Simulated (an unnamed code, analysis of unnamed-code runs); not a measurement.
# In_Li in LiF (Fm-3m), charge +1, part 2 of 2

One charge state (+1) of a substitutional impurity in LiF (Fm-3m), run in a cell of 64 host atoms with 1 Li taken out and 1 In put in.

unnamed code; plane-wave PAW DFT, PBE; relaxation and single points of a defect supercell at fixed charge in a uniform background.

So far: Set-up; Relaxing the atoms, PBE.

## 3. Single point

Level of this step: plane-wave PAW DFT, PBE; single point of a charged defect supercell on the structure relaxed with PBE (unnamed code).

This run also reports how far each state near the gap is spread, and the spin density at the nuclei.

Input file qp1_M1.point/input.yaml:

```yaml
crystal:
  checkpoint: "../qp1_M1.relax_smeared.run"
  host: checkpoint
total_charge: 1
basis:
  ecutwfc: 420
  xc_grid: 2
hamiltonian:
  xc: pbe
kpoints:
  mp_grid: { grid: [1, 1, 1] }
magnetization:
  spin_polarized: true
  initial_magnetization: 1
  spin_locking: { lock_magnetization: hard }
scf:
  occupations: { method: fermi_dirac, width: 0.01 }
  max_iter: 60
output:
  forces: true
  eigenvalues: true
  charged_corrections:
    epsilon: 2.05
    static_epsilon: 11.08
    defect_position: [0.5, 0.5, 0.5]
  eigenstates: { localisation: true }
  populations: true
  efg: {}
  band_densities: [{ bands: [v1, v1] }, { bands: [c1, c1] }]
  write_density: true
  write_potential: true
  volumetric_format: npy
checkpoint:
  read: "../qp1_M1.relax_smeared.run"
  write: "../qp1_M1.point.run"
  compress: false
  write_wavefunctions: false
  write_every: 100000
```

Started as:

```sh
dft run input.yaml --threads 4 --pin off --max-ram 7536MiB --backend cpu --events-out ev --progress --plain --runs-dir out
```

Numbers of over 12 decimals in the logs are rounded to 6 here.

The program printed:

```text
[...]
crystal.checkpoint: the structure is that of <dir>, a `relax` run, at its step 5: its result, under pbe at a charge of 1 e; 64 atoms read, 0 with a starting moment; crystal.structure_sha256 for this input is
In: output.efg is read without spin–orbit coupling, which moves field gradients at and beside such atoms by some per cent and up to a factor of two; PAW files take it under magnetization.noncollinear and magnetization.spin_orbit
[...]
Crystal: 64 atoms, lattice volume = 538.353 Å³
Basis set: ecut = 420 eV, 10443 PW (Γ), exchange–correlation on 120×120×120 points (8 copies of the dense FFT grid, shifted against one another)
Bands: 229, of which v1, the nominal top of the filled ones, is band 165 counted from 1 (164 counted from 0)
Symmetry: 1 space group operations
[...]
k-points: 1
[...]
Starting moments: Σ|m| = 1 μB on 64 of 64 sites; this step starts from the density that it was given
[...]
SCF iter   1: F=—  HF=-37910.159355 eV  |F-HF|=—  |Δ(HF+E_count)|=         —  Δρ=1.04e-6 (↑1.00e-6 ↓1.04e-6)  dr2=1.70e-8  dr2_m=1.23e-10  M=1.000 μB ∫|m|=1.084 μB  β_m=0.30  ethr=1.63e-11  ⟨swp⟩=3.0  Hψ=1094  notcnv=0
[...]
SCF iter   2: F=-37910.159355 eV  HF=-37910.159355 eV  |F-HF|=1.13e-8  |Δ(HF+E_count)|=   8.51e-9  Δρ=8.05e-7 (↑7.78e-7 ↓8.05e-7)  dr2=1.07e-8  dr2_m=6.82e-11  M=1.000 μB ∫|m|=1.084 μB  ethr=5.15e-12  ⟨swp⟩=5.0  Hψ=1611  notcnv=0
SCF 1 converged in 2 iterations: F = -37910.159355 eV  dr2 = 1.07e-8
[...]
SCF converged after 2 iterations
Magnetization: 1.0000 μB (165.0000 up, 164.0000 down)
Absolute magnetization: 1.0368 μB (∫|ρ↑−ρ↓|, with the PAW one-centre terms)
[...]
Per-site moments (μB) at R_I (Å): [(3.8403854472738555e-5, 0.835359), (8.777355989380905e-5, 0.830403), (8.807552860617522e-5, 0.830421), [... 61 left out ...]
Free energy (F): -37910.159355 eV
[...]
Internal energy: -37910.159355 eV  (E = F + TS)
E sigma→0 (E₀):  -37910.159355 eV
Fermi energy:    6.209033 (↑ 8.070816, ↓ 3.880551) eV
[...]
--- Forces (eV/Å), atoms counted from 1 ---
  atom   1  Li    -0.00081100     0.00067098    -0.00012384
  atom   2  Li     0.00004260    -0.00048851    -0.00080451
  [... 28 atoms left out ...]
  atom  31  F      0.00115270     0.00122340    -0.00040069
  [... 10 atoms left out ...]
  atom  42  Li     0.00084475    -0.00134970     0.00076567
  [... 1 atom left out ...]
  atom  44  Li    -0.00016798    -0.00185219     0.00018628
  [... 1 atom left out ...]
  atom  46  F      0.00116678     0.00044499     0.00148765
  [... 6 atoms left out ...]
  atom  53  F      0.00060567     0.00163894     0.00085887
  [... 3 atoms left out ...]
  atom  57  In    -0.00145523     0.00031401    -0.00050536
  [... 1 atom left out ...]
  atom  59  Li     0.00102216     0.00015443     0.00009387
  [... 1 atom left out ...]
  atom  61  F      0.00083598     0.00101806    -0.00132231
  atom  62  F     -0.00022815    -0.00163286     0.00048874
  atom  63  F     -0.00078479     0.00044986     0.00031286
  [... 1 atom left out ...]
  max |Σ_I F_I| component: 7.09e-4 eV/Å
--- PAW observables at the nuclei: V_zz in 10²¹ V/m², potentials from the cell's mean, atoms counted from 1 ---
  [... 60 lines on atoms farther from the defect left out ...]
  atom  31  F  V_zz =    +3.214174   η = 0.0009   by run symmetry: allowed
            electrostatic potential = -735.080201 V   contact ρ = 3127.330530 e/Å³   contact ρ_s (e/Å³): all electrons +1.102272, valence +1.257950
  [... 20 lines on atoms farther from the defect left out ...]
  atom  42  Li V_zz =    +0.064505   η = 0.1071   by run symmetry: allowed
[...]
atom  44  Li V_zz =    +0.064627   η = 0.1045   by run symmetry: allowed
[...]
atom  46  F  V_zz =    +3.221972   η = 0.0005   by run symmetry: allowed
[...]
atom  53  F  V_zz =    +3.215132   η = 0.0007   by run symmetry: allowed
[...]
atom  57  In V_zz =    +0.011233   η = 0.5462   by run symmetry: allowed
[...]
atom  59  Li V_zz =    +0.065819   η = 0.0872   by run symmetry: allowed
[...]
atom  61  F  V_zz =    +3.208937   η = 0.0007   by run symmetry: allowed
[...]
atom  62  F  V_zz =    +3.202291   η = 0.0001   by run symmetry: allowed
[...]
atom  63  F  V_zz =    +3.209477   η = 0.0007   by run symmetry: allowed
[...]
--- Charged-cell corrections in eV (Makov–Payne, q = +1.000 e, ε = 2.050 of the electrons, 11.080 with the ions) ---
[...]
E_corr1          = +1.224946  (monopole, q²α_M/2εL)
  F Makov-Payne    = n/a  (the rows are of the electrons' constant alone; dft place-levels tells what screens the charge)
[...]
--- Band table (eV) ---
[...]
--- Löwdin populations: 64 sites ---
  site symbol       q [e]    m [muB]
     0     Li      2.2168     0.0002
     1     Li      2.2149     0.0004
  [... 28 atoms left out ...]
    30      F      7.6150     0.0521
  [... 10 atoms left out ...]
    41     Li      2.2107     0.0066
  [... 1 atom left out ...]
    43     Li      2.2107     0.0066
  [... 1 atom left out ...]
    45      F      7.6149     0.0519
  [... 6 atoms left out ...]
    52      F      7.6150     0.0521
  [... 3 atoms left out ...]
    56     In     12.1483     0.5459
  [... 1 atom left out ...]
    58     Li      2.2106     0.0067
  [... 1 atom left out ...]
    60      F      7.6149     0.0527
    61      F      7.6149     0.0529
    62      F      7.6148     0.0527
  [... 1 atom left out ...]
  spilling = 0.005356 (of n_electrons = 329.000000)
--- Band densities, each state counted as filled ---
  window                                       electrons  max residual (eV)  cut levels
  bands: [v1, v1]                    1.000000 + 1.000000             1.3e-5           0
  bands: [c1, c1]                    1.000000 + 1.000000             1.8e-5           0
```

It took 10 s on 4 threads of Arm Neoverse V2, shared host; peak memory 0.96 GiB; 38 s of CPU time.

States next to the filling edge at the first k-point, on the run's own zero (eigenstates.tsv). The participation number counts the atoms that a state is spread over, of 64; bands count from 0.

| spin | band | energy (eV) | occupation | participation | largest share on | share |
| --- | --- | --- | --- | --- | --- | --- |
| down | 158 | 1.130 | 1.00 | 10.9 | F7 | 0.13 |
| down | 159 | 1.156 | 1.00 | 8.3 | F6 | 0.22 |
| down | 160 | 1.156 | 1.00 | 8.3 | F7 | 0.19 |
| down | 161 | 1.297 | 1.00 | 29.6 | F22 | 0.05 |
| down | 162 | 1.297 | 1.00 | 29.3 | F13 | 0.06 |
| down | 163 | 1.297 | 1.00 | 29.3 | F22 | 0.05 |
| down | 164 | 6.453 | 0.00 | 5.4 | In57 | 0.38 |
| down | 165 | 10.540 | 0.00 | 12.5 | In57 | 0.22 |
| down | 166 | 10.542 | 0.00 | 12.1 | In57 | 0.22 |
| down | 167 | 10.543 | 0.00 | 12.3 | In57 | 0.22 |
| down | 168 | 10.752 | 0.00 | 59.1 | In57 | 0.03 |
| up | 159 | 1.155 | 1.00 | 8.3 | F6 | 0.22 |
| up | 160 | 1.155 | 1.00 | 8.3 | F7 | 0.19 |
| up | 161 | 1.292 | 1.00 | 29.3 | F22 | 0.05 |
| up | 162 | 1.292 | 1.00 | 28.9 | F13 | 0.06 |
| up | 163 | 1.292 | 1.00 | 29.0 | F22 | 0.06 |
| up | 164 | 5.965 | 1.00 | 5.4 | In57 | 0.38 |
| up | 165 | 10.186 | 0.00 | 10.8 | In57 | 0.25 |
| up | 166 | 10.188 | 0.00 | 10.5 | In57 | 0.25 |
| up | 167 | 10.189 | 0.00 | 10.6 | In57 | 0.25 |
| up | 168 | 10.726 | 0.00 | 59.6 | In57 | 0.02 |
| up | 169 | 11.899 | 0.00 | 45.8 | F64 | 0.03 |

Under PBE at the zone centre alone, the highest filled state is spin up, spread over 5 of 64 atoms, and the lowest empty one, 0.49 eV above it, is spin down, spread over 5 of 64 atoms.

Valence electrons by atom (Löwdin), nearest atoms first, with the excess over far atoms of the same element, which can also hold differences between inequivalent host sites (the log counts sites from 0):

| atom | distance from the centre (Å) | electrons | excess |
| --- | --- | --- | --- |
| In57 | 0.01 | 12.148 | - |
| F46 | 2.22 | 7.615 | -0.108 |
| F61 | 2.22 | 7.615 | -0.108 |
| F63 | 2.22 | 7.615 | -0.108 |
| F31 | 2.22 | 7.615 | -0.108 |
| F53 | 2.22 | 7.615 | -0.108 |
| F62 | 2.23 | 7.615 | -0.108 |
| Li59 | 3.04 | 2.211 | -0.005 |

The largest moments in the atoms' spheres: In57 0.18, F62 0.06, F63 0.06, F61 0.06, F53 0.06, F31 0.06 μB.

Contact couplings A = (2/3) μ0 ge μB gN μN ρs / (2S h), for each element's most abundant magnetic isotope:

| atom | isotope | distance from the centre (Å) | contact spin density (e/Å³) | A (MHz) |
| --- | --- | --- | --- | --- |
| In57 | 115In | 0.01 | 97.3 | 14211.1 |
| F62 | 19F | 2.23 | 1.12 | 699.8 |
| F63 | 19F | 2.22 | 1.12 | 696.9 |
| F61 | 19F | 2.22 | 1.12 | 696.0 |
| F53 | 19F | 2.22 | 1.10 | 688.1 |
| F31 | 19F | 2.22 | 1.10 | 687.2 |
| F46 | 19F | 2.22 | 1.10 | 684.5 |
| F64 | 19F | 3.50 | 0.0483 | 30.1 |
| F56 | 19F | 3.51 | 0.0477 | 29.7 |
| F32 | 19F | 3.51 | 0.0475 | 29.6 |

Spin density in the ac plane at fractional y = 0.500, through the centre, with atoms of Li and F and In within 0.45 Å of it.

Ten even steps from '_' (-0.12 e/Å³) to '@' (0.25 e/Å³), each cell a mean:
```
----------------------------------------------
----------------------------------------------
----------------------------------------------
----------------------====--------------------
----------------------++==--------------------
--------------------==@@##--------------------
----------------------++==--------------------
----------------------------------------------
------------------==========------------------
------------------========++==----------------
--------==++**----==--__..====--==##====------
--------++##%%----==::____====--++@@++==------
------------==----====::--====----==----------
------------------============----------------
----------------------------------------------
----------------------------------------------
--------------------==%%**--------------------
----------------------##++--------------------
----------------------++==--------------------
----------------------------------------------
----------------------------------------------
----------------------------------------------
----------------------------------------------
```
Columns run along a (8.1 Å), rows up along c (8.1 Å). Atoms in or near the plane, at fractional coordinates: Li at (0.00, 0.00), Li at (0.24, 0.24), F at (0.00, 0.25), F at (0.25, 0.00), Li at (0.00, 0.50), Li at (0.24, 0.76), F at (0.00, 0.75), F at (0.23, 0.50), Li at (0.50, 0.00), Li at (0.76, 0.24), F at (0.50, 0.23), F at (0.75, 0.00), In at (0.50, 0.50), Li at (0.76, 0.76) and more.

Valence density in the ac plane at fractional y = 0.500, through the centre, with atoms of Li and F and In within 0.45 Å of it. It is the smooth field of the valence electrons, not physical close to the nuclei.

Values in units of 1e0 e/Å³, 12 rows by 16 columns, each cell a mean:
```
1.9 0.2 0.5 3.3 4.3 0.8 0.1 1.1 1.9 0.2 0.3 2.8 4.7 1.1 0.1 1.0
0.6 0.2 0.1 0.3 0.3 0.1 0.2 1.0 1.3 0.4 0.1 0.2 0.4 0.1 0.1 0.5
7.6 1.5 0.3 3.7 3.3 0.2 0.6 5.9 8.7 1.5 0.2 1.4 5.0 0.9 0.6 5.0
4.1 0.9 0.1 0.9 0.8 0.1 0.3 1.6 2.3 0.5 0.1 0.4 1.3 0.2 0.4 2.7
0.2 0.1 0.2 0.5 0.4 0.1 0.2 0.8 1.0 0.4 0.1 0.3 0.5 0.3 0.1 0.2
3.6 0.4 1.3 7.0 4.9 0.6 0.9 5.7 7.8 2.1 0.4 2.4 7.8 3.1 0.3 2.0
2.0 0.2 0.9 4.5 3.2 0.5 0.7 4.0 5.4 1.5 0.4 1.6 5.1 2.1 0.2 1.1
0.5 0.2 0.1 0.2 0.2 0.1 0.2 0.5 0.6 0.3 0.1 0.1 0.2 0.1 0.1 0.4
6.7 1.4 0.2 2.2 2.0 0.1 0.4 3.2 4.6 0.9 0.1 0.8 3.0 0.5 0.5 4.4
5.1 1.1 0.2 2.5 2.2 0.1 0.5 4.8 7.1 1.2 0.1 0.9 3.4 0.6 0.5 3.3
0.3 0.1 0.1 0.5 0.6 0.2 0.1 0.4 0.5 0.2 0.1 0.4 0.6 0.2 0.1 0.2
3.7 0.3 0.7 5.3 6.8 1.1 0.1 2.1 3.7 0.3 0.5 4.4 7.4 1.6 0.2 2.0
```
Columns run along a (8.1 Å), rows up along c (8.1 Å). Atoms in or near the plane, at fractional coordinates: Li at (0.00, 0.00), Li at (0.24, 0.24), F at (0.00, 0.25), F at (0.25, 0.00), Li at (0.00, 0.50), Li at (0.24, 0.76), F at (0.00, 0.75), F at (0.23, 0.50), Li at (0.50, 0.00), Li at (0.76, 0.24), F at (0.50, 0.23), F at (0.75, 0.00), In at (0.50, 0.50), Li at (0.76, 0.76) and more.

Electrostatic potential energy in the ac plane at fractional y = 0.500, through the centre, with atoms of Li and F and In within 0.45 Å of it. With pseudopotentials it is smooth inside the atoms' cores, unlike the true potential.

Ten even steps from '_' (-39 eV) to '@' (8 eV), each cell a mean:
```
--++%%@@==__..++@@@@++--==##@@%%--__..##@@##==
##%%@@@@@@****@@@@@@%%####@@@@@@%%++##@@@@@@##
@@@@@@@@@@@@@@@@@@@@@@%%@@@@@@@@@@@@@@@@@@@@@@
**%%@@@@%%**##@@@@@@**--==%%@@@@%%**##%%@@@@##
__==@@%%++::==##@@@@::____++@@%%++::--##@@##..
__::%%%%==::--##@@@@::____**@@%%++::::**@@++__
..++@@@@##++**%%@@@@##==++@@@@@@##++++%%@@%%--
%%@@@@@@@@%%%%@@@@@@@@%%%%@@@@@@@@%%%%@@@@@@%%
@@@@@@@@@@@@@@@@@@%%##****%%@@@@@@@@@@@@@@@@@@
**%%@@@@##++##@@%%**--....==%%@@@@**++%%@@@@##
--++%%%%::__::##%%==______..**%%++____==@@##==
::++%%##..__..##%%--______..**%%==____--%%##--
==**@@@@==::==%%%%++..____--##@@##::::**@@%%++
%%@@@@@@@@%%@@@@@@##++--==**%%@@@@@@@@@@@@@@@@
@@@@@@@@@@@@@@@@@@@@%%%%%%%%@@@@@@@@@@@@@@@@@@
==##@@@@%%####%%@@@@%%####@@@@@@%%####@@@@@@++
__--%%%%++--==##@@@@==..::##@@%%**--==##@@**..
__::%%%%==..--##@@%%::____++@@%%++::::**@@**__
--**@@@@**==++%%@@@@==..::##@@@@##==++%%@@@@==
@@@@@@@@@@%%%%@@@@@@@@##%%@@@@@@@@%%%%@@@@@@@@
%%@@@@@@@@%%%%@@@@@@@@%%%%@@@@@@@@%%@@@@@@@@%%
==**@@@@**::--##@@@@##++++%%@@@@++::==%%@@%%++
..==%%@@--____==@@%%==::--**@@%%..____**@@##--
```
Columns run along a (8.1 Å; values clipped at the 3rd and 97th percentile), rows up along c (8.1 Å). Atoms in or near the plane, at fractional coordinates: Li at (0.00, 0.00), Li at (0.24, 0.24), F at (0.00, 0.25), F at (0.25, 0.00), Li at (0.00, 0.50), Li at (0.24, 0.76), F at (0.00, 0.75), F at (0.23, 0.50), Li at (0.50, 0.00), Li at (0.76, 0.24), F at (0.50, 0.23), F at (0.75, 0.00), In at (0.50, 0.50), Li at (0.76, 0.76) and more.

From the caveats of place-levels on the PBE run of this state at the zone centre alone, each cut to its opening words:

- charge +1 (1 μB): its only k-point is the zone centre, where a defect's energies can be off by tenths of an eV or more
- charge +1 (1 μB): its alignment with the host at atomic sites is doubtful: the mean over the far sites moves by -0.0588 eV from their farther parts to their nearer, more than [...]
- charge +1 (1 μB): flagged: stability check not made

## 4. What came out

```
charge                                                                 : +1
total moment                                                           : 1.00 μB, locked in the input
energy gained in the first finished relaxation of this state as set up : 2.78 eV, from the randomly displaced start
largest displacement from the ideal sites                              : 0.19 Å
neighbours of In57                                                     : F 2.22, F 2.22, F 2.22, F 2.22, F 2.22, F 2.22 Å
correction by place-levels, image charge and alignment (PBE)           : 0.78 eV
move of In57 off its site                                              : 0.00 Å
highest filled state at the first k-point                              : spin up, spread over 5 of 64 atoms
lowest empty state at the first k-point                                : 0.49 eV above it, spin down, spread over 5 of 64 atoms
largest contact hyperfine coupling                                     : 14211 MHz (115In, In57)
```

At charge +1 the cell relaxes by 2.78 eV from its start (a figure that depends in part on that start) in its first finished relaxation; after the last one (PBE) atoms stand up to 0.19 Å from the ideal sites; at the first k-point the highest filled state is spread over 5 of 64 atoms and the lowest empty one lies 0.49 eV above it. place-levels (PBE) holds charge +1 at 1 μB, and puts (+1/0) at 4.45 eV above the valence top, with a gap of 8.83 eV. The energy fell by 2.775 eV from the randomly displaced start; against the sites as typed, F62 ends farthest off, by 0.19 Å, once the mean shift is taken out. Against a neutral run at the same places, place-levels reads the difference in charge as narrow (1.14 Å where it is widest against the cell, wide from 1.41 Å); the carrier so read can be that of either run. Keep in mind: sampling at the zone centre alone can move energies of charged and open-shell states by tenths of an eV or more in cells of this size; the images are only 8.1 Å apart; PBE makes the gap too small and tends to spread out bound carriers; spin–orbit coupling, which can matter with heavy atoms, is left out.

[Logs are printed without paths, hosts, clocks, repeated set-up lines and the standing remarks that a program may print on its own settings, such as how far it seeks lower states.]

[Hosts, paths, dates, database ids (printed as entryN), source tags and the programs' standing remarks are cut or masked in the printed files.]

[A defect's name tells the site on which it was built; relaxed atoms can leave that site.]

[For some hosts the program warned that the k-mesh of the response run may be too coarse for force constants and the static dielectric constant; such warnings are not shown here.]
